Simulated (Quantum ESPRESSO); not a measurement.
**Magnetic state of CmAs from several starts**

Wanted: the moments of CmAs and the energy of each order that was tried.

Calculated with Quantum ESPRESSO 7.5; PBE; plane waves with unnamed-code NC SR PBE actinides with PseudoDojo potentials, no spin-orbit coupling.

## (1) Set-up

It takes space group Fm-3m (No. 225, cubic). The conventional cell has a = 5.901 Å, b = 5.901 Å, c = 5.901 Å, α = 90.00°, β = 90.00°, γ = 90.00°. Nearest to Cm lie 6 As at 2.95 Å. As has 6 Cm at 2.95 Å nearest. Farther neighbours are not listed.

Structure file:

```cif
data_structure
_symmetry_space_group_name_H-M 'Fm-3m'
_symmetry_Int_Tables_number 225
_cell_length_a 5.9010
_cell_length_b 5.9010
_cell_length_c 5.9010
_cell_angle_alpha 90.000
_cell_angle_beta 90.000
_cell_angle_gamma 90.000
_cell_volume 205.48
loop_
_atom_site_label
_atom_site_type_symbol
_atom_site_symmetry_multiplicity
_atom_site_Wyckoff_symbol
_atom_site_fract_x
_atom_site_fract_y
_atom_site_fract_z
_atom_site_occupancy
Cm1 Cm 4 b 0.50000 0.00000 0.00000 1
As1 As 4 a 0.00000 0.00000 0.00000 1
```

The cell comes from the Crystallography Open Database.

## (2) Run 1 (ferro +)

The signs are those of the starting moments on the seeded atoms, the atoms that are given a moment.

The input, pw.in:

```
&CONTROL
  calculation = 'scf'
  prefix = 'pwscf'
  outdir = './tmp'
  pseudo_dir = './pseudo'
  disk_io = 'nowf'
/
&SYSTEM
  ibrav = 0
  celldm(1) = 8
  nat = 2
  ntyp = 2
  ecutwfc = 106
  nbnd = 33
  occupations = 'smearing'
  smearing = 'fd'
  degauss = 0.00220496
  nspin = 2
  starting_magnetization(1) = 0.25
  starting_magnetization(2) = 0
/
&ELECTRONS
  conv_thr = 4d-09
  electron_maxstep = 150
  mixing_beta = 0.15
/
ATOMIC_SPECIES
Cm    247.0703 Cm.upf
As     74.9216 As.upf
CELL_PARAMETERS alat
   0.0000000000000    0.6969546163385    0.6969546163385
   0.6969546163385    0.0000000000000    0.6969546163385
   0.6969546163385    0.6969546163385    0.0000000000000
ATOMIC_POSITIONS crystal
Cm      0.5000000000    0.5000000000    0.5000000000
As      0.0000000000    0.0000000000    0.0000000000
K_POINTS automatic
6 6 6 0 0 0
```

On the command line:

```bash
> OMP_NUM_THREADS=1 mpirun -n 8 pw.x -nk 8 -in pw.in > pw.out
```

Output:

```text
Program PWSCF v.7.5 starts

     Message from routine setup:
     using ibrav=0 with symmetry is DISCOURAGED, use correct ibrav instead

     K-points division:     npool     =       8
     Subspace diagonalization in iterative solution of the eigenvalue problem:

     G-vector sticks info
     --------------------
     sticks:   dense  smooth     PW     G-vecs:    dense   smooth      PW
     Sum        1813    1813    511                51109    51109    7799

     Using Slab Decomposition

     bravais-lattice index     =            0
     lattice parameter (alat)  =       8.0000  a.u.
     unit-cell volume          =     346.6678 (a.u.)^3
     number of atoms/cell      =            2
     number of atomic types    =            2
     number of electrons       =        43.00
     number of Kohn-Sham states=           33
     kinetic-energy cutoff     =     106.0000  Ry
     charge density cutoff     =     424.0000  Ry
     scf convergence threshold =      4.0E-09
     mixing beta               =       0.1500
     number of iterations used =            8  plain     mixing
     Exchange-correlation= PBE
                           (   1   4   3   4   0   0   0)

     celldm(1)=   8.000000  celldm(2)=   0.000000  celldm(3)=   0.000000
     celldm(4)=   0.000000  celldm(5)=   0.000000  celldm(6)=   0.000000

     crystal axes: (cart. coord. in units of alat)
               a(1) = (   0.000000   0.696955   0.696955 )
               a(2) = (   0.696955   0.000000   0.696955 )
               a(3) = (   0.696955   0.696955   0.000000 )

     reciprocal axes: (cart. coord. in units 2 pi/alat)
               b(1) = ( -0.717407  0.717407  0.717407 )
               b(2) = (  0.717407 -0.717407  0.717407 )
               b(3) = (  0.717407  0.717407 -0.717407 )

     PseudoPot. # 1 for Cm read from file:
     Cm.upf
     Pseudo is Norm-conserving + core correction, Zval = 28.0
     Generated using ONCVPSP code by D. R. Hamann
     Using radial grid of 1750 points,  8 beta functions with:
                l(1) =   0
                l(2) =   0
                l(3) =   1
                l(4) =   1
                l(5) =   2
                l(6) =   2
                l(7) =   3
                l(8) =   3

     PseudoPot. # 2 for As read from file:
     As.upf
     Pseudo is Norm-conserving + core correction, Zval = 15.0
     Generated using ONCVPSP code by D. R. Hamann
     Using radial grid of 1358 points,  6 beta functions with:
                l(1) =   0
                l(2) =   0
                l(3) =   1
                l(4) =   1
                l(5) =   2
                l(6) =   2

     atomic species   valence    mass     pseudopotential
     Cm               28.00   247.07030     Cm( 1.00)
     As               15.00    74.92160     As( 1.00)

     Starting magnetic structure
     atomic species   magnetization
     Cm              0.250
     As              0.000

     48 Sym. Ops., with inversion, found

   Cartesian axes

     site n.     atom                  positions (alat units)
         1        Cm     tau(   1) = (   0.6969546   0.6969546   0.6969546  )
         2        As     tau(   2) = (   0.0000000   0.0000000   0.0000000  )

     number of k points=    16  Fermi-Dirac smearing, width (Ry)=  0.0022
                       cart. coord. in units 2pi/alat
        k(    1) = (   0.0000000   0.0000000   0.0000000), wk =   0.0046296
        k(    2) = (   0.1195678   0.1195678  -0.1195678), wk =   0.0370370
        k(    3) = (   0.2391356   0.2391356  -0.2391356), wk =   0.0370370
        k(    4) = (  -0.3587034  -0.3587034   0.3587034), wk =   0.0185185
        k(    5) = (   0.2391356  -0.0000000   0.0000000), wk =   0.0277778
        [... 11 further k-points ...]

     Dense  grid:    51109 G-vectors     FFT dimensions: (  54,  54,  54)

     Generating pointlists ...
     new r_m :   0.2875 (alat units)  2.3000 (a.u.) for type    1
     new r_m :   0.2875 (alat units)  2.3000 (a.u.) for type    2

     Initial potential from superposition of free atoms

     starting charge      42.9952, renormalised to      43.0000
     Starting wfcs are   31 randomized atomic wfcs +    2 random wfcs

     Self-consistent Calculation

     iteration #  1     ecut=   106.00 Ry     beta= 0.15
     Davidson diagonalization with overlap
     ethr =  1.00E-02,  avg # of iterations =  4.1

     Threshold (ethr) on eigenvalues was too large:
     Diagonalizing with lowered threshold

     Davidson diagonalization with overlap
     ethr =  2.14E-04,  avg # of iterations =  2.2

     total energy              =    -871.99462868 Ry
     estimated scf accuracy    <       0.09192980 Ry

     total magnetization       =     7.00 Bohr mag/cell
     absolute magnetization    =     7.13 Bohr mag/cell

     iteration #  2     ecut=   106.00 Ry     beta= 0.15
     Davidson diagonalization with overlap
     ethr =  2.14E-04,  avg # of iterations =  1.0

     total energy              =    -871.99688294 Ry
     estimated scf accuracy    <       0.04979141 Ry

     total magnetization       =     7.00 Bohr mag/cell
     absolute magnetization    =     7.12 Bohr mag/cell

     iteration #  3     ecut=   106.00 Ry     beta= 0.15
     Davidson diagonalization with overlap
     ethr =  1.16E-04,  avg # of iterations =  2.2

     total energy              =    -872.00441823 Ry
     estimated scf accuracy    <       0.01231080 Ry

     total magnetization       =     6.98 Bohr mag/cell
     absolute magnetization    =     7.11 Bohr mag/cell

     [... further iterations left out ...]

     iteration #  8     ecut=   106.00 Ry     beta= 0.15
     Davidson diagonalization with overlap
     ethr =  1.14E-07,  avg # of iterations =  1.6

     total energy              =    -872.00632656 Ry
     estimated scf accuracy    <       0.00000101 Ry

     total magnetization       =     6.97 Bohr mag/cell
     absolute magnetization    =     7.14 Bohr mag/cell

     iteration #  9     ecut=   106.00 Ry     beta= 0.15
     Davidson diagonalization with overlap
     ethr =  2.36E-09,  avg # of iterations =  2.2

     total energy              =    -872.00632699 Ry
     estimated scf accuracy    <       0.00000044 Ry

     total magnetization       =     6.97 Bohr mag/cell
     absolute magnetization    =     7.14 Bohr mag/cell

     iteration # 10     ecut=   106.00 Ry     beta= 0.15
     Davidson diagonalization with overlap
     ethr =  1.02E-09,  avg # of iterations =  1.5

     total energy              =    -872.00632708 Ry
     estimated scf accuracy    <       0.00000001 Ry

     total magnetization       =     6.97 Bohr mag/cell
     absolute magnetization    =     7.14 Bohr mag/cell

     iteration # 11     ecut=   106.00 Ry     beta= 0.15
     Davidson diagonalization with overlap
     ethr =  3.07E-11,  avg # of iterations =  2.2

     Magnetic moment per site  (integrated on atomic sphere of radius R)
     atom   1 (R=0.287)  charge= 25.0493  magn=  6.7052
     atom   2 (R=0.287)  charge= 14.0094  magn= -0.0817

     End of self-consistent calculation

     [... lines left out ...]
     the Fermi energy is    14.9273 ev

!    total energy              =    -872.00632708 Ry
     estimated scf accuracy    <          1.5E-09 Ry
     smearing contrib. (-TS)   =      -0.00012862 Ry
     internal energy E=F+TS    =    -872.00619846 Ry

     The total energy is F=E-TS. E is the sum of the following terms:
     one-electron contribution =    -489.08339233 Ry
     hartree contribution      =     252.54462044 Ry
     xc contribution           =    -138.52855439 Ry
     ewald contribution        =    -496.93887218 Ry

     total magnetization       =     6.97 Bohr mag/cell
     absolute magnetization    =     7.14 Bohr mag/cell

     convergence has been achieved in  11 iterations

=------------------------------------------------------------------------------=
   JOB DONE.
=------------------------------------------------------------------------------=
```

The job ended after 53 s (8 MPI ranks of Arm Neoverse N1, shared host; peak memory 0.86 GiB).

Spin moment in the atom's sphere by atom:

```
atom  spin moment in the atom's sphere (μB)
 Cm1                                   6.71
 As2                                  -0.08
```

Numbers from this step:

| Item | Value |
| --- | --- |
| smearing term TS | 0.001750 eV |
| magnetization | 6.971 μB |
| absolute magnetization | 7.143 μB |
| final state | ferromagnetic |

## (3) Run 2, typed as antiferro q=(0,0,1/2) +−

The cell is doubled to 4 atoms to hold this order. The wavevector q is in fractions of the reciprocal vectors of the crystal's primitive cell, as the cells of these inputs are built from it; moments change sign between cells as cos(2π q·R).

The input, pw.in:

```
&CONTROL
  calculation = 'scf'
  prefix = 'pwscf'
  outdir = './tmp'
  pseudo_dir = './pseudo'
  disk_io = 'nowf'
/
&SYSTEM
  ibrav = 0
  celldm(1) = 8
  nat = 4
  ntyp = 3
  ecutwfc = 106
  nbnd = 54
  occupations = 'smearing'
  smearing = 'fd'
  degauss = 0.00220496
  nspin = 2
  starting_magnetization(1) = 0.25
  starting_magnetization(2) = -0.25
  starting_magnetization(3) = 0
/
&ELECTRONS
  conv_thr = 8d-09
  electron_maxstep = 150
  mixing_beta = 0.15
/
ATOMIC_SPECIES
Cm1   247.0703 Cm.upf
Cm2   247.0703 Cm.upf
As     74.9216 As.upf
CELL_PARAMETERS alat
   0.0000000000000    0.6969546163385    0.6969546163385
   0.6969546163385    0.0000000000000    0.6969546163385
   1.3939092326771    1.3939092326771    0.0000000000000
ATOMIC_POSITIONS crystal
Cm1     0.5000000000    0.5000000000    0.2500000000
Cm2     0.5000000000    0.5000000000    0.7500000000
As      0.0000000000    0.0000000000    0.0000000000
As      0.0000000000    0.0000000000    0.5000000000
K_POINTS automatic
6 6 3 0 0 0
```

Output:

```text
[banner, memory and clock lines left out]
Program PWSCF v.7.5 starts

     Message from routine setup:
     using ibrav=0 with symmetry is DISCOURAGED, use correct ibrav instead

     bravais-lattice index     =            0
     lattice parameter (alat)  =       8.0000  a.u.
     unit-cell volume          =     693.3355 (a.u.)^3
     number of atoms/cell      =            4
     number of atomic types    =            3
     number of electrons       =        86.00
     number of Kohn-Sham states=           54
     kinetic-energy cutoff     =     106.0000  Ry
     charge density cutoff     =     424.0000  Ry
     scf convergence threshold =      8.0E-09
     mixing beta               =       0.1500
     number of iterations used =            8  plain     mixing
     Exchange-correlation= PBE
                           (   1   4   3   4   0   0   0)

     celldm(1)=   8.000000  celldm(2)=   0.000000  celldm(3)=   0.000000
     celldm(4)=   0.000000  celldm(5)=   0.000000  celldm(6)=   0.000000

     crystal axes: (cart. coord. in units of alat)
               a(1) = (   0.000000   0.696955   0.696955 )
               a(2) = (   0.696955   0.000000   0.696955 )
               a(3) = (   1.393909   1.393909   0.000000 )

     reciprocal axes: (cart. coord. in units 2 pi/alat)
               b(1) = ( -0.717407  0.717407  0.717407 )
               b(2) = (  0.717407 -0.717407  0.717407 )
               b(3) = (  0.358703  0.358703 -0.358703 )

     PseudoPot. # 1 for Cm read from file:
     Cm.upf
     Pseudo is Norm-conserving + core correction, Zval = 28.0

     PseudoPot. # 2 for Cm read from file:
     Cm.upf
     Pseudo is Norm-conserving + core correction, Zval = 28.0

     PseudoPot. # 3 for As read from file:
     As.upf
     Pseudo is Norm-conserving + core correction, Zval = 15.0

     atomic species   valence    mass     pseudopotential
     Cm1              28.00   247.07030     Cm( 1.00)
     Cm2              28.00   247.07030     Cm( 1.00)
     As               15.00    74.92160     As( 1.00)

     Starting magnetic structure
     atomic species   magnetization
     Cm1             0.250
     Cm2            -0.250
     As              0.000

     12 Sym. Ops., with inversion, found ( 6 have fractional translation)

   Cartesian axes

     site n.     atom                  positions (alat units)
         1        Cm1    tau(   1) = (   0.6969546   0.6969546   0.6969546  )
         2        Cm2    tau(   2) = (   1.3939092   1.3939092   0.6969546  )
         3        As     tau(   3) = (   0.0000000   0.0000000   0.0000000  )
         4        As     tau(   4) = (   0.6969546   0.6969546   0.0000000  )

     number of k points=    16  Fermi-Dirac smearing, width (Ry)=  0.0022
                       cart. coord. in units 2pi/alat
        k(    1) = (   0.0000000   0.0000000   0.0000000), wk =   0.0092593
        k(    2) = (   0.1195678   0.1195678  -0.1195678), wk =   0.0185185
        k(    3) = (   0.1195678  -0.1195678   0.1195678), wk =   0.0555556
        k(    4) = (   0.2391356  -0.0000000   0.0000000), wk =   0.0555556
        k(    5) = (   0.0000000  -0.2391356   0.2391356), wk =   0.0555556
        [... 11 further k-points ...]

     Dense  grid:   102277 G-vectors     FFT dimensions: (  54,  54, 108)

     Generating pointlists ...
     new r_m :   0.2875 (alat units)  2.3000 (a.u.) for type    1
     new r_m :   0.2875 (alat units)  2.3000 (a.u.) for type    2
     new r_m :   0.2875 (alat units)  2.3000 (a.u.) for type    3

     Initial potential from superposition of free atoms

     starting charge      85.9905, renormalised to      86.0000
     Starting wfcs are   62 randomized atomic wfcs

     Self-consistent Calculation

     iteration #  1     ecut=   106.00 Ry     beta= 0.15
     Davidson diagonalization with overlap
     ethr =  1.00E-02,  avg # of iterations =  2.3

     Threshold (ethr) on eigenvalues was too large:
     Diagonalizing with lowered threshold

     Davidson diagonalization with overlap
     ethr =  2.19E-04,  avg # of iterations =  3.8

     total energy              =   -1743.98782489 Ry
     estimated scf accuracy    <       0.18538767 Ry

     total magnetization       =    -0.00 Bohr mag/cell
     absolute magnetization    =    14.04 Bohr mag/cell

     iteration #  2     ecut=   106.00 Ry     beta= 0.15
     Davidson diagonalization with overlap
     ethr =  2.16E-04,  avg # of iterations =  1.1

     total energy              =   -1743.99074878 Ry
     estimated scf accuracy    <       0.10161088 Ry

     total magnetization       =    -0.00 Bohr mag/cell
     absolute magnetization    =    14.02 Bohr mag/cell

     [... further iterations left out ...]

     iteration # 13     ecut=   106.00 Ry     beta= 0.15
     Davidson diagonalization with overlap
     ethr =  1.09E-10,  avg # of iterations =  4.8

     total energy              =   -1744.01067042 Ry
     estimated scf accuracy    <       0.00000002 Ry

     total magnetization       =     0.00 Bohr mag/cell
     absolute magnetization    =    14.01 Bohr mag/cell

     iteration # 14     ecut=   106.00 Ry     beta= 0.15
     Davidson diagonalization with overlap
     ethr =  1.91E-11,  avg # of iterations =  3.6

     Magnetic moment per site  (integrated on atomic sphere of radius R)
     atom   1 (R=0.287)  charge= 25.0517  magn=  6.6676
     atom   2 (R=0.287)  charge= 25.0517  magn= -6.6676
     atom   3 (R=0.287)  charge= 14.0113  magn= -0.0000
     atom   4 (R=0.287)  charge= 14.0113  magn= -0.0000

     End of self-consistent calculation

     [... lines left out ...]
     the Fermi energy is    14.6009 ev

!    total energy              =   -1744.01067047 Ry
     estimated scf accuracy    <          5.6E-09 Ry
     smearing contrib. (-TS)   =      -0.00006504 Ry
     internal energy E=F+TS    =   -1744.01060542 Ry

     The total energy is F=E-TS. E is the sum of the following terms:
     one-electron contribution =    -978.36010333 Ry
     hartree contribution      =     505.29824207 Ry
     xc contribution           =    -277.07099981 Ry
     ewald contribution        =    -993.87774436 Ry

     total magnetization       =     0.00 Bohr mag/cell
     absolute magnetization    =    14.01 Bohr mag/cell

     convergence has been achieved in  14 iterations
```

Run time: 3.9 min. Hardware: 8 MPI ranks; peak memory 1.9 GiB.

Spin moment in the atom's sphere by atom:

```
atom  spin moment in the atom's sphere (μB)
 Cm1                                   6.67
 Cm2                                  -6.67
 As3                                   0.00
 As4                                   0.00
```

This step gave:

```
smearing term TS       : 8.85e-4 eV
magnetization          : 0 μB
absolute magnetization : 14.01 μB
final state            : antiferromagnetic
```

## (4) Run 3, typed as no spin polarisation

The input, pw.in:

```
&CONTROL
  calculation = 'scf'
  prefix = 'pwscf'
  outdir = './tmp'
  pseudo_dir = './pseudo'
  disk_io = 'nowf'
/
&SYSTEM
  ibrav = 0
  celldm(1) = 8
  nat = 2
  ntyp = 2
  ecutwfc = 106
  nbnd = 29
  occupations = 'smearing'
  smearing = 'fd'
  degauss = 0.00220496
/
&ELECTRONS
  conv_thr = 4d-09
  electron_maxstep = 150
  mixing_beta = 0.15
/
ATOMIC_SPECIES
Cm    247.0703 Cm.upf
As     74.9216 As.upf
CELL_PARAMETERS alat
   0.0000000000000    0.6969546163385    0.6969546163385
   0.6969546163385    0.0000000000000    0.6969546163385
   0.6969546163385    0.6969546163385    0.0000000000000
ATOMIC_POSITIONS crystal
Cm      0.5000000000    0.5000000000    0.5000000000
As      0.0000000000    0.0000000000    0.0000000000
K_POINTS automatic
6 6 6 0 0 0
```

Output:

```text
     [... lines left out ...]
Program PWSCF v.7.5 starts
     [... lines left out ...]
     number of atoms/cell      =            2
     [... lines left out ...]
     number of electrons       =        43.00
     number of Kohn-Sham states=           29
     kinetic-energy cutoff     =     106.0000  Ry
     charge density cutoff     =     424.0000  Ry
     scf convergence threshold =      4.0E-09
     [... lines left out ...]
     48 Sym. Ops., with inversion, found
     [... lines left out ...]
     number of k points=    16  Fermi-Dirac smearing, width (Ry)=  0.0022
     [... lines left out ...]
     iteration # 14     ecut=   106.00 Ry     beta= 0.15
     [... lines left out ...]
     the Fermi energy is    14.3555 ev
!    total energy              =    -871.63075417 Ry
     estimated scf accuracy    <          3.9E-11 Ry
     smearing contrib. (-TS)   =      -0.00693147 Ry
     [... lines left out ...]
     convergence has been achieved in  14 iterations
```

It took 31 s on 8 MPI ranks; peak memory 0.7 GiB; 4 min of CPU time.

Read from the output:

```yaml
smearing_term_ts: 0.09431 eV
final_state: non-magnetic (no spin polarisation)
```

## (5) The states side by side

An order is kept where moments of 0.15 μB or more survive with the typed signs; meshes match where a doubled cell samples the same k points as the first cell.

Orders:

```
                   start        final state  typed order kept  energy over the lowest (meV a seeded atom)  largest site moment (μB)  net moment (μB a cell of the first run)  mesh matched  CPU time (s)
                 ferro +      ferromagnetic               yes                                           0                     6.705                                    6.971           yes         408.3
antiferro q=(0,0,1/2) +-  antiferromagnetic               yes                                       13.49                     6.668                                        0           yes          1815
    no spin polarisation       non-magnetic                 -                                        5110                         0                                        0           yes         237.8
```

(Continued in part 2 of 2.)

[Logs and program files are shortened in this print: banners, set-up blocks, solver, clock and traceback lines can be left out without a mark of their own.]

[Logs are printed without paths, hosts, clocks, repeated set-up lines and the standing remarks that a program may print on its own settings, such as how far it seeks lower states.]

[Hosts, paths, dates, database ids (printed as entryN), source tags and the programs' standing remarks are cut or masked in the printed files.]

[Where a cell is said to come from a database of computed structures, the database is the Materials Project.]
